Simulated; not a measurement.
# Magnetic state of EuMn2P2 from several starts, part 2 of 2

A self-consistent run ends on one state, which hangs on the start. Several orders of EuMn2P2 are therefore started and their energies compared.

Plane-wave spin-polarised DFT; first run at PBE with U = 6 eV on Eu f; each input names its own settings.

So far, largest site moment (μB): 6.82 in steps 2, 3 and 4.

In doubt: couplings from runs with rigid moments are approximate, which bears on exchange couplings and what follows from them.

### Step 5. Run 4 (antiferro q=(0,0,1/2) +−+−−+)

Level of this step: PBE with U = 6 eV on Eu f; plane-wave spin-polarised DFT, collinear, PAW, self-consistent single point; PAW set soft_1.

A self-consistent run from these starting moments shows which magnetic state they lead to.

The cell is doubled to 10 atoms to hold this order.

File input.yaml:

```yaml
crystal:
  lattice:
    - [3.909850856, 0.0, 0.0]
    - [-1.954925428, 3.3860301663, 0.0]
    - [0.0, 0.0, 13.82784184]
  atoms:
    - { symbol: Eu, position: [0.0, 0.0, 0.0], spin: 7.0 }
    - { symbol: Eu, position: [0.0, 0.0, 0.5], spin: -7.0 }
    - { symbol: Mn, position: [0.66666667, 0.33333333, 0.308388145], spin: 3.5 }
    - { symbol: Mn, position: [0.66666667, 0.33333333, 0.808388145], spin: -3.5 }
    - { symbol: Mn, position: [0.33333333, 0.66666667, 0.191611855], spin: -3.5 }
    - { symbol: Mn, position: [0.33333333, 0.66666667, 0.691611855], spin: 3.5 }
    - { symbol: P, position: [0.66666667, 0.33333333, 0.1392596] }
    - { symbol: P, position: [0.66666667, 0.33333333, 0.6392596] }
    - { symbol: P, position: [0.33333333, 0.66666667, 0.3607404] }
    - { symbol: P, position: [0.33333333, 0.66666667, 0.8607404] }
magnetization:
  spin_polarized: true
kpoints:
  mp_grid: { grid: [10, 10, 3] }
hamiltonian:
  xc: pbe
  hubbard:
    sites: [{ species: Eu, l: f, u_eff: 6.0 }]
    projectors: ortho-atomic
  pseudopotentials: { kind: paw, paw: { folder: soft_1 } }
scf:
  occupations: { method: fermi_dirac, width: 0.05 }
  lower_state_search: "off"
checkpoint:
  write: ground.run
  compress: false
  write_wavefunctions: false
  write_every: 100000
```

Run with:

```bash
$ dft run input.yaml --threads 4 --pin off --max-ram 8192MiB --backend cpu --events-out ev --progress --plain --runs-dir out
```

Numbers of over 12 decimals in the logs are rounded to 6 here.

Log:

```text
[...]
Crystal: 10 atoms, lattice volume = 183.065 Å³
Basis set: ecut = 420 eV, 3623 PW (Γ)
Bands: 86, of which v1, the nominal top of the filled ones, is band 57 counted from 1 (56 counted from 0)
Symmetry: 12 space group operations
[...]
k-points: 36 of 300
[...]
Starting moments: Σ|m| = 28 μB on 6 of 10 sites
[...]
Free energy (F): -36158.510385 eV
[...]
Internal energy: -36158.465762 eV  (E = F + TS)
E sigma→0 (E₀):  -36158.488074 eV
Entropy (-TS):   -0.044623 eV (-4.462 meV/atom)
Fermi energy:    11.827383 eV
[...]
Occupation matrices written to <dir>
[key lines of the parts left out:]
SCF converged after 17 iterations
Magnetization: 0.0000 μB (57.0000 up, 57.0000 down)
```

The job ended after 19 s (4 threads of Arm Neoverse V1, shared host; peak memory 1.3 GiB).

The run ends antiferromagnetic, with moments up to 6.83 μB, 42.7 meV an atom below the first run in free energy.

### Step 6. Start 5: antiferro q=(0,1/2,0) +−+−−+

This order needs a doubled cell of 10 atoms.

input.yaml, the sections that differ from step 5:

```yaml
crystal:
  lattice:
    - [3.909850856, 0.0, 0.0]
    - [-3.909850856, 6.7720603326, 0.0]
    - [0.0, 0.0, 6.91392092]
  atoms:
    - { symbol: Eu, position: [0.0, 0.0, 0.0], spin: 7.0 }
    - { symbol: Eu, position: [0.0, 0.5, 0.0], spin: -7.0 }
    - { symbol: Mn, position: [0.66666667, 0.166666665, 0.61677629], spin: 3.5 }
    - { symbol: Mn, position: [0.66666667, 0.666666665, 0.61677629], spin: -3.5 }
    - { symbol: Mn, position: [0.33333333, 0.333333335, 0.38322371], spin: -3.5 }
    - { symbol: Mn, position: [0.33333333, 0.833333335, 0.38322371], spin: 3.5 }
    - { symbol: P, position: [0.66666667, 0.166666665, 0.2785192] }
    - { symbol: P, position: [0.66666667, 0.666666665, 0.2785192] }
    - { symbol: P, position: [0.33333333, 0.333333335, 0.7214808] }
    - { symbol: P, position: [0.33333333, 0.833333335, 0.7214808] }
kpoints:
  mp_grid: { grid: [10, 5, 6] }
# magnetization, hamiltonian, scf, checkpoint: as in step 5
```

Log:

```text
[...]
Crystal: 10 atoms, lattice volume = 183.065 Å³
Basis set: ecut = 420 eV, 3625 PW (Γ)
Bands: 86, of which v1, the nominal top of the filled ones, is band 57 counted from 1 (56 counted from 0)
Symmetry: 4 space group operations
[...]
k-points: 96 of 300
[...]
Starting moments: Σ|m| = 28 μB on 6 of 10 sites
[...]
Free energy (F): -36158.149895 eV
[...]
Internal energy: -36158.075768 eV  (E = F + TS)
E sigma→0 (E₀):  -36158.112832 eV
Entropy (-TS):   -0.074127 eV (-7.413 meV/atom)
Fermi energy:    11.779873 eV
[...]
Occupation matrices written to <dir>
[key lines of the parts left out:]
SCF converged after 18 iterations
Magnetization: 0.0000 μB (57.0000 up, 57.0000 down)
```

It took 57 s on 4 threads; peak memory 2.4 GiB.

The run ends antiferromagnetic, with moments up to 6.82 μB, 6.64 meV an atom below the first run in free energy.

### Step 7. Ranking

Lowest of the starts tried; no proof of the ground state. Ranking, by row:

| typed order | final state | order kept | energy over the lowest (meV an atom) | energy (meV a magnetic atom) | largest moment (μB) | net moment (μB a cell) | atoms |
| --- | --- | --- | --- | --- | --- | --- | --- |
| antiferro q=(0,0,1/2) +-+--+ | antiferromagnetic | yes | 0 | 0 | 6.833 | 0 | 10 |
| antiferro q=(0,1/2,0) +-+--+ | antiferromagnetic | yes | 36.05 | 60.08 | 6.818 | 0 | 10 |
| antiferro q=(0,0,1/2) +-+-+- | antiferromagnetic | yes | 36.77 | 61.29 | 6.819 | 0 | 10 |
| ferro +++ | ferromagnetic | yes | 42.69 | 71.14 | 6.82 | 11.68 | 5 |
| antiferro q=(0,1/2,0) +-+-+- | antiferromagnetic | yes | 48.49 | 80.82 | 6.818 | 0 | 10 |

### Step 8. Against a Heisenberg model

Couplings from a run on the lowest state (rigid moments), the nearest shells, then any above a tenth of the largest J:

| pair | distance (Å) | mean J (meV) | range within the shell (meV) |
| --- | --- | --- | --- |
| Mn–Mn | 2.78 | -40.2 | 0 |
| Eu–Mn | 3.48 | -1.93 | 0 |
| Eu–Eu | 3.91 | 0.945 | 0 |
| Mn–Mn | 3.91 | -6.88 | 0 |
| Mn–Mn | 4.79 | -0.154 | 0 |
| Eu–Mn | 4.82 | 1.40 | 0 |
| Eu–Mn | 5.23 | 1.14 | 0 |
| Mn–Mn | 5.76 | 0.197 | 0 |

With E = −Σ J e·e over ordered pairs, summed pair by pair out to 7.82 Å, the orders cost (meV a magnetic atom):

| typed order | self-consistent | from the couplings |
| --- | --- | --- |
| antiferro q=(0,0,1/2) +-+--+ | 0.0 | 0.0 |
| antiferro q=(0,1/2,0) +-+--+ | 60.1 | 23.7 |
| antiferro q=(0,0,1/2) +-+-+- | 61.3 | 180.3 |
| ferro +++ | 71.1 | 179.9 |
| antiferro q=(0,1/2,0) +-+-+- | 80.8 | 71.5 |

### Step 9. What came out

```
lowest state found                : antiferromagnetic (typed antiferro q=(0,0,1/2) +−+−−+)
largest site moment in that state : 6.83 μB
net moment a cell in that state   : 0 μB
next state                        : antiferromagnetic, 60.1 meV a magnetic atom higher
```

What this shows: Of the runs that finished, the antiferromagnetic state from the start «antiferro q=(0,0,1/2) +−+−−+» lies lowest, with moments up to 6.83 μB, 60 meV a magnetic atom below the next, another antiferromagnetic state. The couplings rank the orders otherwise than the self-consistent runs; why was not tested.

**Limits.** Only free energies at a smearing of 0.05 eV are compared; with states at the Fermi level the differences shift at zero width. Only 5 distinct end states were reached, which is no proof of the ground state: further patterns and wavevectors are not in the ranking. The cell is a computed entry of a database, at its computed volume; whether it is the phase that this substance takes at low temperature was not checked, so the results belong to this structure alone. The program's own search for lower states was off in the run that this rests on. The 4f shell is half filled, so it carries no orbital moment to first order.

[Logs and program files are shortened in this print: banners, set-up blocks, solver, clock and traceback lines can be left out without a mark of their own.]

[Logs are printed without paths, hosts, clocks, repeated set-up lines and the standing remarks that a program may print on its own settings, such as how far it seeks lower states.]

[Hosts, paths, dates, database ids (printed as entryN), source tags and the programs' standing remarks are cut or masked in the printed files.]

[Where a cell is said to come from a database of computed structures, the database is the Materials Project.]
